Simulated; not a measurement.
# Magnetic state of MnCoSb from several starts

Aim: find out whether MnCoSb carries moments, and which collinear order costs least.

Method: PBEsol; plane-wave spin-polarised DFT, collinear, default PAW files, self-consistent single point.

In doubt: warnings of the run leave room for a lower electronic state (steps 4, 5), so energies may not be the lowest and differences between runs may mislead.

### 1. The structure

It takes space group P4/nmm (No. 129, tetragonal). Conventional cell: a = 4.046 Å, b = 4.046 Å, c = 6.012 Å, α = 90.00°, β = 90.00°, γ = 90.00°. Nearest to Mn lie 4 Co at 2.55 Å and 5 Sb at 2.79 to 2.86 Å. Co has 4 Mn at 2.55 Å and 4 Sb at 2.62 Å nearest. Nearest to Sb lie 4 Co at 2.62 Å and 5 Mn at 2.79 to 2.86 Å. Farther neighbours are not listed.

### 2. Run 1 (ferro ++++)

The first start has every moment pointing the same way.

input.yaml

```yaml
crystal:
  lattice:
    - [4.045507, 0.0, 0.0]
    - [0.0, 4.045507, 0.0]
    - [0.0, 0.0, 6.012488]
  atoms:
    - { symbol: Mn, position: [0.5, 0.0, 0.258242], spin: 3.5 }
    - { symbol: Mn, position: [0.0, 0.5, 0.741758], spin: 3.5 }
    - { symbol: Co, position: [0.5, 0.5, 0.0], spin: 2.0 }
    - { symbol: Co, position: [0.0, 0.0, 0.0], spin: 2.0 }
    - { symbol: Sb, position: [0.5, 0.0, 0.722285] }
    - { symbol: Sb, position: [0.0, 0.5, 0.277715] }
magnetization:
  spin_polarized: true
kpoints:
  mp_grid: { grid: [12, 12, 8] }
hamiltonian:
  xc: pbesol
scf:
  occupations: { method: fermi_dirac, width: 0.1 }
checkpoint:
  write: ground.run
  compress: false
  write_wavefunctions: false
  write_every: 100000
```

Started as:

```console
> dft run input.yaml --threads 4 --pin off --max-ram 8192MiB --backend cpu --events-out ev --progress --plain --runs-dir out
```

Numbers of over 12 decimals in the logs are rounded to 6 here.

The log of the run:

```text
Engine: dft, aarch64-unknown-linux-gnu
Pseudopotentials: kind: paw
Pseudopotential: Mn, paw, valence charge 15, recommended cutoff 420 eV (normal), Mn.paw
Pseudopotential: Co, paw, valence charge 17, recommended cutoff 420 eV (normal), Co.paw
Pseudopotential: Sb, paw, valence charge 15, recommended cutoff 420 eV (normal), Sb.paw
Functional definition: PBEsol
  exchange = pbesol_x
  correlation = pbesol_c
Crystal: 6 atoms, lattice volume = 98.401 Å³
Basis set: ecut = 420 eV, 1933 PW (Γ)
Bands: 63, of which v1, the nominal top of the filled ones, is band 47 counted from 1 (46 counted from 0)
Symmetry: 16 space group operations
Space group: P4/nmm (ITA 129), of the structure as read, at distance tolerance 4.6e-5 Å
Magnetic group: BNS 129.411 (UNI 1071), of the structure as read, at distance tolerance 4.6e-5 Å
k-points: 140 of 1152
Non-local potential: Mn, projectors of the file, l = 0: 3, l = 1: 2, l = 2: 3, l = 3: 1
Non-local potential: Co, projectors of the file, l = 0: 3, l = 1: 2, l = 2: 3, l = 3: 1
Non-local potential: Sb, projectors of the file, l = 0: 2, l = 1: 2, l = 2: 2, l = 3: 2
PAW form: soft (Blöchl's): semilocal exchange-correlation on the pseudo side does not see the compensation charge
PAW frozen core: Mn, regenerated for the run's functional, and the local potential with it (the file was generated under x = pbe(κ = 0.804, μ = 0.219515), c = pbe(β = 0.066725))
PAW frozen core: Co, regenerated for the run's functional, and the local potential with it (the file was generated under x = pbe(κ = 0.804, μ = 0.219515), c = pbe(β = 0.066725))
PAW frozen core: Sb, regenerated for the run's functional, and the local potential with it (the file was generated under x = pbe(κ = 0.804, μ = 0.219515), c = pbe(β = 0.066725))
PAW one-centre angular grid: Mn, 590 points (default); XC on 64 Gauss nodes
PAW one-centre angular grid: Co, 590 points (default); XC on 64 Gauss nodes
PAW one-centre angular grid: Sb, 590 points (default); XC on 64 Gauss nodes
Initial density: superposition of atomic densities (chi_scale 0.1, normalization cell)
Starting moments: Σ|m| = 11 μB on 4 of 6 sites
Initial wavefunctions: pseudopotential atomic-orbital guess
Functional: x = pbesol(κ = 0.804, μ = 0.123457), c = pbesol(β = 0.046)
SCF iter   1: F=—  HF=-30736.264060 eV  |F-HF|=—  |Δ(HF+E_count)|=         —  Δρ=4.37e-2 (↑4.37e-2 ↓4.01e-2)  dr2=3.79e0  dr2_m=1.23e0  M=9.629 μB ∫|m|=9.931 μB  β_m=0.30  ethr=3.10e-3  ⟨swp⟩=6.1  Hψ=65703  notcnv=0  defer=146
Mixer restart at iter 1: flushing history
preconditioner: auto → Kerker (q_TF=auto, 2.708 Å⁻¹)  [metal: Δε(μ)=0.002 eV  Ē_g=15.328 eV  σ=0.100 eV  W_gap=0.01  n_scr=36 (ndim 8)  ℏωp=29.5 eV  f_vac=0.000  D(μ)=3.37/eV (n_scr^D=28)]
spin=Collinear: Kerker preconditioning applied to the charge; magnetization (m = ρ↑ − ρ↓) channel mixes plain (no charge-response kernel on spin).
SCF iter   2: F=—  HF=-30737.233723 eV  |F-HF|=—  |Δ(HF+E_count)|=   9.70e-1  Δρ=4.16e-2 (↑2.76e-2 ↓4.16e-2)  dr2=3.87e0  dr2_m=9.05e-1  M=9.609 μB ∫|m|=9.957 μB  β_m=0.65  ethr=3.10e-3  ⟨swp⟩=2.0  Hψ=22903  notcnv=0  defer=505
SCF iter   3: F=—  HF=-30739.516407 eV  |F-HF|=—  |Δ(HF+E_count)|=    2.28e0  Δρ=3.02e-2 (↑1.80e-2 ↓3.02e-2)  dr2=3.09e0  dr2_m=3.67e-1  M=9.441 μB ∫|m|=9.863 μB  β_m=0.82  ethr=3.10e-3  ⟨swp⟩=2.1  Hψ=21019  notcnv=0  defer=797
SCF iter   4: F=—  HF=-30739.782417 eV  |F-HF|=—  |Δ(HF+E_count)|=   2.66e-1  Δρ=1.53e-2 (↑1.53e-2 ↓1.04e-2)  dr2=7.70e-1  dr2_m=1.90e-2  M=9.095 μB ∫|m|=9.593 μB  β_m=0.74  ethr=3.10e-3  ⟨swp⟩=3.0  Hψ=26855  notcnv=0  defer=807
SCF iter   5: F=—  HF=-30739.664481 eV  |F-HF|=—  |Δ(HF+E_count)|=   1.18e-1  Δρ=1.59e-2 (↑9.98e-3 ↓1.59e-2)  dr2=3.96e-1  dr2_m=1.36e-2  M=9.189 μB ∫|m|=9.671 μB  β_m=0.69  ethr=8.19e-4  ⟨swp⟩=2.8  Hψ=28927  notcnv=0  defer=800
SCF iter   6: F=—  HF=-30739.733900 eV  |F-HF|=—  |Δ(HF+E_count)|=   6.94e-2  Δρ=1.30e-2 (↑7.54e-3 ↓1.30e-2)  dr2=2.57e-1  dr2_m=1.00e-2  M=9.186 μB ∫|m|=9.663 μB  β_m=0.84  ethr=4.21e-4  ⟨swp⟩=2.1  Hψ=23347  notcnv=0  defer=774
SCF iter   7: F=—  HF=-30739.750964 eV  |F-HF|=—  |Δ(HF+E_count)|=   1.71e-2  Δρ=1.91e-3 (↑1.91e-3 ↓1.67e-3)  dr2=1.52e-2  dr2_m=5.48e-4  M=9.228 μB ∫|m|=9.714 μB  β_m=0.89  ethr=2.73e-4  ⟨swp⟩=2.0  Hψ=25849  notcnv=0  defer=773
SCF iter   8: F=—  HF=-30739.749713 eV  |F-HF|=—  |Δ(HF+E_count)|=   1.25e-3  Δρ=2.63e-3 (↑1.91e-3 ↓2.63e-3)  dr2=1.87e-2  dr2_m=1.39e-4  M=9.222 μB ∫|m|=9.709 μB  β_m=0.89  ethr=1.61e-5  ⟨swp⟩=2.1  Hψ=26107  notcnv=0  defer=771
SCF iter   9: F=—  HF=-30739.748280 eV  |F-HF|=—  |Δ(HF+E_count)|=   1.43e-3  Δρ=9.05e-4 (↑5.22e-4 ↓9.05e-4)  dr2=2.01e-3  dr2_m=4.38e-5  M=9.220 μB ∫|m|=9.707 μB  β_m=0.95  ethr=1.61e-5  ⟨swp⟩=1.4  Hψ=17817  notcnv=0  defer=771
SCF iter  10: F=—  HF=-30739.748104 eV  |F-HF|=—  |Δ(HF+E_count)|=   1.75e-4  Δρ=1.04e-4 (↑1.04e-4 ↓7.27e-5)  dr2=3.38e-5  dr2_m=4.76e-7  M=9.219 μB ∫|m|=9.706 μB  β_m=0.97  ethr=2.13e-6  ⟨swp⟩=2.0  Hψ=20140  notcnv=0  defer=771
SCF iter  11: F=—  HF=-30739.748103 eV  |F-HF|=—  |Δ(HF+E_count)|=   9.18e-7  Δρ=4.36e-5 (↑4.36e-5 ↓3.35e-5)  dr2=4.60e-6  dr2_m=7.98e-8  M=9.218 μB ∫|m|=9.705 μB  β_m=0.95  ethr=3.59e-8  ⟨swp⟩=2.3  Hψ=26754  notcnv=0  defer=771
SCF iter  12: F=—  HF=-30739.748103 eV  |F-HF|=—  |Δ(HF+E_count)|=   7.83e-7  Δρ=1.84e-5 (↑1.51e-5 ↓1.84e-5)  dr2=7.36e-7  dr2_m=6.44e-8  M=9.218 μB ∫|m|=9.705 μB  β_m=0.97  ethr=4.89e-9  ⟨swp⟩=2.0  Hψ=22195  notcnv=0  defer=771
SCF iter  13: F=—  HF=-30739.748103 eV  |F-HF|=—  |Δ(HF+E_count)|=   1.54e-7  Δρ=1.18e-5 (↑1.18e-5 ↓9.03e-6)  dr2=3.47e-7  dr2_m=1.35e-8  M=9.218 μB ∫|m|=9.705 μB  β_m=0.99  ethr=7.83e-10  ⟨swp⟩=1.5  Hψ=19398  notcnv=0  defer=771
SCF iter  14: F=—  HF=-30739.748103 eV  |F-HF|=—  |Δ(HF+E_count)|=   5.72e-8  Δρ=3.13e-6 (↑3.13e-6 ↓1.64e-6)  dr2=1.36e-8  dr2_m=6.37e-10  M=9.218 μB ∫|m|=9.705 μB  β_m=0.99  ethr=3.69e-10  ⟨swp⟩=2.1  Hψ=27455  notcnv=0  defer=771
SCF iter  15: F=-30739.748103 eV  HF=-30739.748103 eV  |F-HF|=1.75e-8  |Δ(HF+E_count)|=   5.07e-9  Δρ=2.97e-6 (↑1.42e-6 ↓2.97e-6)  dr2=1.97e-8  dr2_m=7.01e-10  M=9.218 μB ∫|m|=9.705 μB  ethr=1.45e-11  ⟨swp⟩=1.0  Hψ=41850  notcnv=0
SCF 1 converged in 15 iterations: F = -30739.748103 eV  dr2 = 1.97e-8
  greatest PAW one-centre occupation: 1.002 electrons in one spin orbital (limit 2), on the Mn atom at site 1 (counted from 0), in its partial waves of l = 1
SCF converged after 15 iterations
Magnetization: 9.2181 μB (51.6090 up, 42.3910 down)
Absolute magnetization: 9.7090 μB (∫|ρ↑−ρ↓|, with the PAW one-centre terms)
Spin contamination: 0.2645 ħ² per cell (⟨S²⟩ above its minimum at these occupations)
Per-site moments (μB) at R_I (Å): [(3.403813, 1.051862), (3.403813, 1.051862), (1.079432, 1.051862), (1.079432, 1.051862), (-0.032733, 1.081948), (-0.032733, 1.081948)]
Free energy (F): -30739.748103 eV
Harris-Foulkes:  -30739.748103 eV  (|F-HF|=1.75e-8)
Internal energy: -30739.627466 eV  (E = F + TS)
E sigma→0 (E₀):  -30739.687784 eV
Entropy (-TS):   -0.120637 eV (-20.106 meV/atom)
Fermi energy:    14.955439 eV
--- Per-component energies (eV) ---
  E_band       = -1271.655801
  E_kinetic    = 1934.315758
  E_local      = -14612.010866  (includes V_loc(G=0)·N_el)
  E_nonlocal   = 2151.460748
  E_hartree    = 6367.310552
  E_xc         = -814.552551
  E_vxc        = -890.477610  (∫ρ·V_xc dr)
  E_paw        = -14524.454216  (= ΣΔE_a)
  E_vpaw       = -2589.567200  (= ΣTr[D̂ρ^β])
  E_aug_tail   = 0.000053  (compensation charges beyond the density's cutoff)
  E_ewald      = -11243.076796
  E_core_change = 1.379853  (= ΣΔE_core)
  E_smearing   = -0.120637  (= −TS)
  E_closure    = -0.000000  (closes the sum)
  Σ components = -30739.748103   (vs F -30739.748103, Δ=0.00e0)
```

Elapsed: 51 s, on 4 threads of Arm Neoverse V1, shared host; peak memory 1.4 GiB.

Site moment by atom:

```csv
atom,site moment (μB)
Mn1,3.40
Mn2,3.40
Co3,1.08
Co4,1.08
Sb5,-0.03
Sb6,-0.03
```

The run ends ferromagnetic, with moments up to 3.40 μB.

### 3. Start 2: ferri ++−−

Now an order with opposed moments, at the same cutoff and smearing.

input.yaml, the sections that differ from step 2:

```yaml
crystal:
  lattice:
    - [4.045507, 0.0, 0.0]
    - [0.0, 4.045507, 0.0]
    - [0.0, 0.0, 6.012488]
  atoms:
    - { symbol: Mn, position: [0.5, 0.0, 0.258242], spin: 3.5 }
    - { symbol: Mn, position: [0.0, 0.5, 0.741758], spin: 3.5 }
    - { symbol: Co, position: [0.5, 0.5, 0.0], spin: -2.0 }
    - { symbol: Co, position: [0.0, 0.0, 0.0], spin: -2.0 }
    - { symbol: Sb, position: [0.5, 0.0, 0.722285] }
    - { symbol: Sb, position: [0.0, 0.5, 0.277715] }
# magnetization, kpoints, hamiltonian, scf, checkpoint: as in step 2
```

The log of the run:

```text
[...]
Crystal: 6 atoms, lattice volume = 98.401 Å³
Basis set: ecut = 420 eV, 1933 PW (Γ)
Bands: 63, of which v1, the nominal top of the filled ones, is band 47 counted from 1 (46 counted from 0)
Symmetry: 16 space group operations
[...]
k-points: 140 of 1152
[...]
Starting moments: Σ|m| = 11 μB on 4 of 6 sites
[...]
SCF iter   1: F=—  HF=-30736.275917 eV  |F-HF|=—  |Δ(HF+E_count)|=         —  Δρ=9.28e-2 (↑7.91e-2 ↓9.28e-2)  dr2=3.78e0  dr2_m=6.38e0  M=5.996 μB ∫|m|=8.845 μB  β_m=0.30  ethr=3.10e-3  ⟨swp⟩=5.6  Hψ=65256  notcnv=0  defer=289
[...]
SCF iter  15: F=-30739.748103 eV  HF=-30739.748103 eV  |F-HF|=2.28e-8  |Δ(HF+E_count)|=  3.78e-10  Δρ=3.18e-6 (↑2.12e-6 ↓3.18e-6)  dr2=2.36e-8  dr2_m=3.34e-10  M=9.218 μB ∫|m|=9.705 μB  ethr=7.40e-11  ⟨swp⟩=1.0  Hψ=38217  notcnv=0
SCF 1 converged in 15 iterations: F = -30739.748103 eV  dr2 = 2.36e-8
[...]
SCF converged after 15 iterations
Magnetization: 9.2181 μB (51.6090 up, 42.3910 down)
Absolute magnetization: 9.7090 μB (∫|ρ↑−ρ↓|, with the PAW one-centre terms)
[...]
Per-site moments (μB) at R_I (Å): [(3.403823, 1.051862), (3.403823, 1.051862), (1.079416, 1.051862), (1.079416, 1.051862), (-0.032733, 1.081948), (-0.032733, 1.081948)]
Free energy (F): -30739.748103 eV
[...]
Internal energy: -30739.627466 eV  (E = F + TS)
E sigma→0 (E₀):  -30739.687784 eV
Entropy (-TS):   -0.120637 eV (-20.106 meV/atom)
Fermi energy:    14.955419 eV
[...]
```

Elapsed: 56 s, on 4 threads; peak memory 1.4 GiB.

Site moment by atom:

```csv
atom,site moment (μB)
Mn1,3.40
Mn2,3.40
Co3,1.08
Co4,1.08
Sb5,-0.03
Sb6,-0.03
```

The run ends ferromagnetic, with moments up to 3.40 μB; some typed moments turned over.

### 4. Run 3 (antiferro q=(0,0,1/2) +−−+−+−+)

Wavevectors q are in fractions of the reciprocal vectors of the first cell as typed.

The cell is doubled to 12 atoms to hold this order.

input.yaml

```yaml
crystal:
  lattice:
    - [4.045507, 0.0, 0.0]
    - [0.0, 4.045507, 0.0]
    - [0.0, 0.0, 12.024976]
  atoms:
    - { symbol: Mn, position: [0.5, 0.0, 0.129121], spin: 3.5 }
    - { symbol: Mn, position: [0.5, 0.0, 0.629121], spin: -3.5 }
    - { symbol: Mn, position: [0.0, 0.5, 0.370879], spin: -3.5 }
    - { symbol: Mn, position: [0.0, 0.5, 0.870879], spin: 3.5 }
    - { symbol: Co, position: [0.5, 0.5, 0.0], spin: -2.0 }
    - { symbol: Co, position: [0.5, 0.5, 0.5], spin: 2.0 }
    - { symbol: Co, position: [0.0, 0.0, 0.0], spin: -2.0 }
    - { symbol: Co, position: [0.0, 0.0, 0.5], spin: 2.0 }
    - { symbol: Sb, position: [0.5, 0.0, 0.3611425] }
    - { symbol: Sb, position: [0.5, 0.0, 0.8611425] }
    - { symbol: Sb, position: [0.0, 0.5, 0.1388575] }
    - { symbol: Sb, position: [0.0, 0.5, 0.6388575] }
magnetization:
  spin_polarized: true
kpoints:
  mp_grid: { grid: [12, 12, 4] }
hamiltonian:
  xc: pbesol
scf:
  occupations: { method: fermi_dirac, width: 0.1 }
checkpoint:
  write: ground.run
  compress: false
  write_wavefunctions: false
  write_every: 100000
```

The log of the run:

```text
[...]
Crystal: 12 atoms, lattice volume = 196.802 Å³
Basis set: ecut = 420 eV, 3873 PW (Γ)
Bands: 126, of which v1, the nominal top of the filled ones, is band 94 counted from 1 (93 counted from 0)
Symmetry: 16 space group operations
[...]
k-points: 84 of 576
[...]
Starting moments: Σ|m| = 22 μB on 8 of 12 sites
[...]
Free energy (F): -61479.496207 eV
[...]
Internal energy: -61479.254932 eV  (E = F + TS)
E sigma→0 (E₀):  -61479.375570 eV
Entropy (-TS):   -0.241274 eV (-20.106 meV/atom)
Fermi energy:    14.955441 eV
[...]
[key lines of the parts left out:]
SCF converged after 19 iterations
Magnetization: 18.4361 μB (103.2181 up, 84.7819 down)
```

The job ended after 5.7 min (4 threads; peak memory 3 GiB).

Site moment by atom:

```csv
atom,site moment (μB)
Mn1,3.40
Mn2,3.40
Mn3,3.40
Mn4,3.40
Co5,1.08
Co6,1.08
Co7,1.08
Co8,1.08
Sb9,-0.03
Sb10,-0.03
Sb11,-0.03
Sb12,-0.03
```

The run ends ferromagnetic, with moments up to 3.40 μB; some typed moments turned over.

### 5. Run 4 (antiferro q=(1/2,1/2,0) +−+−+−+−)

The density is converged from the given moments; the state reached depends on that start.

This order needs a doubled cell of 12 atoms.

This run holds the same structure in another cell (a 4.046 → 8.091 Å, b 4.046 → 5.721 Å, c 12.025 → 6.012 Å, γ 90.0 → 45.0°).

input.yaml

```yaml
crystal:
  lattice:
    - [8.091014, 0.0, 0.0]
    - [4.045507, 4.045507, 0.0]
    - [0.0, 0.0, 6.012488]
  atoms:
    - { symbol: Mn, position: [0.25, 0.0, 0.258242], spin: 3.5 }
    - { symbol: Mn, position: [0.75, 0.0, 0.258242], spin: -3.5 }
    - { symbol: Mn, position: [0.75, 0.5, 0.741758], spin: 3.5 }
    - { symbol: Mn, position: [0.25, 0.5, 0.741758], spin: -3.5 }
    - { symbol: Co, position: [0.0, 0.5, 0.0], spin: 2.0 }
    - { symbol: Co, position: [0.5, 0.5, 0.0], spin: -2.0 }
    - { symbol: Co, position: [0.0, 0.0, 0.0], spin: 2.0 }
    - { symbol: Co, position: [0.5, 0.0, 0.0], spin: -2.0 }
    - { symbol: Sb, position: [0.25, 0.0, 0.722285] }
    - { symbol: Sb, position: [0.75, 0.0, 0.722285] }
    - { symbol: Sb, position: [0.75, 0.5, 0.277715] }
    - { symbol: Sb, position: [0.25, 0.5, 0.277715] }
magnetization:
  spin_polarized: true
kpoints:
  mp_grid: { grid: [6, 12, 8] }
hamiltonian:
  xc: pbesol
scf:
  occupations: { method: fermi_dirac, width: 0.1 }
checkpoint:
  write: ground.run
  compress: false
  write_wavefunctions: false
  write_every: 100000
```

The log of the run:

```text
[...]
Crystal: 12 atoms, lattice volume = 196.802 Å³
Basis set: ecut = 420 eV, 3865 PW (Γ)
Bands: 126, of which v1, the nominal top of the filled ones, is band 94 counted from 1 (93 counted from 0)
Symmetry: 4 space group operations
[...]
k-points: 176 of 576
[...]
Starting moments: Σ|m| = 22 μB on 8 of 12 sites
[...]
Free energy (F): -61478.841209 eV
[...]
Internal energy: -61478.462906 eV  (E = F + TS)
E sigma→0 (E₀):  -61478.652058 eV
Entropy (-TS):   -0.378303 eV (-31.525 meV/atom)
Fermi energy:    14.897797 eV
[...]
[key lines of the parts left out:]
SCF converged after 17 iterations
Magnetization: 0.0000 μB (94.0000 up, 94.0000 down)
```

The job ended after 6.2 min (4 threads; peak memory 7 GiB; 24 min of CPU time).

The run ends antiferromagnetic, with moments up to 3.44 μB, 54.6 meV an atom above the first run in free energy.

### 6. The states side by side

Lowest of the starts tried; no proof of the ground state; «order kept» is no where a typed moment turned over or fell under 0.15 μB. Ranking, by row:

```csv
typed order,final state,order kept,energy over the lowest (meV an atom),energy (meV a magnetic atom),largest moment (μB),net moment (μB a cell),atoms
"antiferro q=(0,0,1/2) +--+-+-+",ferromagnetic,no,0,0,3.404,18.44,12
ferro ++++,ferromagnetic,yes,0,0,3.404,9.218,6
ferri ++--,ferromagnetic,no,0,0,3.404,9.218,6
"antiferro q=(1/2,1/2,0) +-+-+-+-",antiferromagnetic,yes,54.58,81.88,3.441,0,12
```

### 7. Outcome

```
lowest state found                : ferromagnetic (typed antiferro q=(0,0,1/2) +−−+−+−+)
largest site moment in that state : 3.40 μB
net moment a cell in that state   : 18.4 μB
next state                        : antiferromagnetic, 81.9 meV a magnetic atom higher
```

What this shows: Of the runs that finished, the ferromagnetic state from the start «antiferro q=(0,0,1/2) +−−+−+−+» lies lowest, with moments up to 3.40 μB, 82 meV a magnetic atom below the next, an antiferromagnetic state. 2 of 4 starts lost or turned typed moments, so their energies belong to the state reached, not the one typed.

**Limits.** Only free energies at a smearing of 0.1 eV are compared; with states at the Fermi level the differences shift at zero width. Only 2 distinct end states were reached, which is no proof of the ground state: further patterns and wavevectors are not in the ranking. The cell is a computed entry of a database, at its computed volume; whether it is the phase that this substance takes at low temperature was not checked, so the results belong to this structure alone.

[Logs and program files are shortened in this print: banners, set-up blocks, solver, clock and traceback lines can be left out without a mark of their own.]

[Logs are printed without paths, hosts, clocks, repeated set-up lines and the standing remarks that a program may print on its own settings, such as how far it seeks lower states.]

[Hosts, paths, dates, database ids (printed as entryN), source tags and the programs' standing remarks are cut or masked in the printed files.]

[Where a cell is said to come from a database of computed structures, the database is the Materials Project.]
